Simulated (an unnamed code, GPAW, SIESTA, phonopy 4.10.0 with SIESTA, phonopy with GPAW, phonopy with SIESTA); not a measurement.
# BAs (F-43m): modes at Γ in several programs, part 2 of 2

Aim: the zone-centre modes of BAs (F-43m) from the forces on displaced atoms, in more than one program.

GPAW 26.7.0; DFT LDA, scalar-relativistic, plane waves, GPAW PAW setups (first level; the others are named where they enter).

So far. Step 5 (Force constants by phonopy, GPAW LDA (own cell)): The lowest optical mode at Γ lies at 704 cm⁻¹. Step 7 (Displaced cells, SIESTA LDA DZP (own cell)): The largest force component is 0.24 eV/Å.

**8. Force constants by phonopy, SIESTA LDA DZP (own cell)**

Level of this step: DFT LDA, numerical atomic orbitals (DZP), PseudoDojo norm-conserving pseudopotentials converted to PSML (phonopy 4.10.0 with SIESTA).

Contents of phonons.py:

```python
import numpy as np
import phonopy

ph = phonopy.load('phonopy_disp.yaml', produce_fc=False, is_nac=False)
f = np.load('forces.npy')
ph.forces = f - f.mean(axis=1, keepdims=True)
ph.produce_force_constants()
ph.symmetrize_force_constants()
ph.run_qpoints([[0, 0, 0]])
print('THz', np.round(ph.qpoints.frequencies[0], 3))
ph.set_irreps([0, 0, 0], degeneracy_tolerance=0.05)
ph.show_irreps()
```

Run with:

```bash
$ python phonons.py
```

Output:

```text
THz [-0.    -0.     0.    20.993 20.993 20.993]

-------------------------------
  Irreducible representations
-------------------------------
q-point: [0. 0. 0.]
Point group: -43m
Point group at q-point: -43m

Original rotation matrices:

     1         2         3         4         5         6
 --------  --------  --------  --------  --------  --------
  1  0  0   0  1  0   0  0  1  -1 -1 -1  -1 -1 -1   1  0  0
  0  1  0   0  0  1  -1 -1 -1   1  0  0   0  0  1  -1 -1 -1
  0  0  1  -1 -1 -1   1  0  0   0  1  0   0  1  0   0  0  1

     7         8         9        10        11        12
 --------  --------  --------  --------  --------  --------
  0  1  0   0  0  1  -1 -1 -1   1  0  0   0  1  0   0  0  1
  1  0  0   0  1  0   1  0  0   0  1  0   0  0  1  -1 -1 -1
 -1 -1 -1   1  0  0   0  0  1  -1 -1 -1   1  0  0   0  1  0

    13        14        15        16        17        18
 --------  --------  --------  --------  --------  --------
  1  0  0   0  1  0   0  0  1  -1 -1 -1   0  1  0   0  0  1
 -1 -1 -1   1  0  0   0  1  0   0  0  1  -1 -1 -1   1  0  0
  0  1  0   0  0  1  -1 -1 -1   1  0  0   0  0  1  -1 -1 -1

    19        20        21        22        23        24
 --------  --------  --------  --------  --------  --------
 -1 -1 -1   1  0  0   0  0  1  -1 -1 -1   1  0  0   0  1  0
  0  1  0   0  0  1   1  0  0   0  1  0   0  0  1  -1 -1 -1
  1  0  0   0  1  0   0  1  0   0  0  1  -1 -1 -1   1  0  0

Transformation matrix:

 0.000  0.500  0.500
-0.500 -0.500  0.000
 0.500  0.000  0.500

Rotation matrices after transformation matrix:

     E        S4        C2        S4        C2        sgd
 --------  --------  --------  --------  --------  --------
  1  0  0   0  1  0  -1  0  0   0 -1  0   1  0  0   0  1  0
  0  1  0  -1  0  0   0 -1  0   1  0  0   0 -1  0   1  0  0
  0  0  1   0  0 -1   0  0  1   0  0 -1   0  0 -1   0  0  1

    C2        sgd       C3        sgd       C3        S4
 --------  --------  --------  --------  --------  --------
 -1  0  0   0 -1  0   0  0  1   0  0 -1   0  0  1   0  0 -1
  0  1  0  -1  0  0   1  0  0   0  1  0  -1  0  0   0 -1  0
  0  0 -1   0  0  1   0  1  0  -1  0  0   0 -1  0   1  0  0

    C3        sgd       C3        S4        C3        S4
 --------  --------  --------  --------  --------  --------
  0  0 -1   0  0  1   0  0 -1   0  0  1   0  1  0  -1  0  0
  1  0  0   0  1  0  -1  0  0   0 -1  0   0  0  1   0  0 -1
  0 -1  0   1  0  0   0  1  0  -1  0  0   1  0  0   0  1  0

    C3        sgd       C3        sgd       C3        S4
 --------  --------  --------  --------  --------  --------
  0 -1  0   1  0  0   0 -1  0   1  0  0   0  1  0  -1  0  0
  0  0  1   0  0 -1   0  0 -1   0  0  1   0  0 -1   0  0  1
 -1  0  0   0 -1  0   1  0  0   0  1  0  -1  0  0   0 -1  0

Character table:

  1 (  -0.000): T2
    ( 3,   0.0) ( 1, 180.0) ( 1, 180.0) ( 1, 180.0) ( 1, 180.0) ( 1,   0.0)
    ( 1, 180.0) ( 1,   0.0) ( 0,   0.0) ( 1,   0.0) ( 0,   0.0) ( 1, 180.0)
    ( 0,   0.0) ( 1,   0.0) ( 0,   0.0) ( 1, 180.0) ( 0,   0.0) ( 1, 180.0)
    ( 0,   0.0) ( 1,   0.0) ( 0,   0.0) ( 1,   0.0) ( 0,   0.0) ( 1, 180.0)

  4 (  20.993): T2
    ( 3,   0.0) ( 1, 180.0) ( 1, 180.0) ( 1, 180.0) ( 1, 180.0) ( 1,   0.0)
    ( 1, 180.0) ( 1,   0.0) ( 0,   0.0) ( 1,   0.0) ( 0,   0.0) ( 1, 180.0)
    ( 0,   0.0) ( 1,   0.0) ( 0,   0.0) ( 1, 180.0) ( 0,   0.0) ( 1, 180.0)
    ( 0,   0.0) ( 1,   0.0) ( 0,   0.0) ( 1,   0.0) ( 0,   0.0) ( 1, 180.0)
```

Worked out from the results:

| Item | Value |
| --- | --- |
| highest optical zone-centre mode (no LO-TO term) | 700.2 cm⁻¹ |
| lowest optical zone-centre mode | 700.2 cm⁻¹ |

No LO-TO term; unit eigenvectors of the mass-weighted matrix. The modes at Γ (shares of kinetic energy by element, %):

```
mode  frequency (cm⁻¹)  symmetry  B %  As %
   1               0.0        T2   13    87
   2               0.0        T2   13    87
   3               0.0        T2   13    87
   4             700.2        T2   87    13
   5             700.2        T2   87    13
   6             700.2        T2   87    13
```

The highest optical mode goes from 704 cm⁻¹ in the first level to 700 cm⁻¹, in a cell 2.3 % larger, which alone would push it that way.

**9. Side by side: GPAW LDA 600 (own cell) and SIESTA LDA DZP (own cell)**

Both runs label their modes, so like is set beside like.

Worked out from the results:

```yaml
root_mean_square_difference: 4.1 cm⁻¹
largest_difference: 4.1 cm⁻¹
```

Optical modes, paired by symmetry label. Frequencies side by side, by row:

```
q (reciprocal lattice)  mode  GPAW LDA 600 (own cell) (cm⁻¹)  SIESTA LDA DZP (own cell) (cm⁻¹)
                 0 0 0     4                           704.3                             700.2
                 0 0 0     5                           704.3                             700.2
                 0 0 0     6                           704.3                             700.2
```

The largest difference on the solved modes is 4.1 cm⁻¹, 0.58 % of the first level's highest frequency, on a mode that goes from 704 to 700 cm⁻¹.

**10. All levels side by side**

Results are set side by side.

Optical modes at the zone centre, no LO-TO term. Levels:

```
                    level  volume (Å³/atom)  highest (cm⁻¹)  median (cm⁻¹)  lowest optical (cm⁻¹)  imaginary modes
  GPAW LDA 600 (own cell)              13.3           704.3          704.3                  704.3                0
SIESTA LDA DZP (own cell)              13.6           700.2          700.2                  700.2                0
```

The highest mode spans 700.2 to 704.3 cm⁻¹ over the rows.

**11. Outcome**

| Item | Value |
| --- | --- |
| space group after relaxation | F-43m |
| highest and lowest optical mode, GPAW LDA 600 (own cell) | 704 and 704 cm⁻¹ |
| highest and lowest optical mode, SIESTA LDA DZP (own cell) | 700 and 700 cm⁻¹ |
| highest optical zone-centre mode (no LO-TO term) (first level) | 704.3 cm⁻¹ |

What this shows: With GPAW LDA the optical modes of BAs at the zone centre lie at 704 cm⁻¹, so it is stable at Γ. Without the LO-TO term the highest polar mode is the transverse one. Each in its own relaxed cell, SIESTA LDA DZP misses GPAW LDA 600 by 0.58 % of its highest frequency (root mean square). No row of the table has an imaginary mode at the zone centre; other wavevectors were not solved. No LO-TO term was added to the displaced-cell results, so polar modes near Γ lack their splitting. These are harmonic frequencies at zero temperature: anharmonic shifts and linewidths and thermal expansion are left out.

Wall times in the study that this comes from, which may hold more runs than are used here (LDA, BAs, 2 atoms), on shared hosts:

| program | run | k-mesh | cutoff | basis | supercell | hardware | wall time |
| --- | --- | --- | --- | --- | --- | --- | --- |
| unnamed code | SCF | 6×6×6 | 420 eV | – | – | 4 threads of Intel Xeon 6975P-C (Granite Rapids) | 1 s |

[Host names and launcher messages were left out of these logs when they were recorded.]

[Logs are printed without paths, hosts, clocks, repeated set-up lines and the standing remarks that a program may print on its own settings, such as how far it seeks lower states.]

[Hosts, paths, dates, database ids (printed as entryN), source tags and the programs' standing remarks are cut or masked in the printed files.]
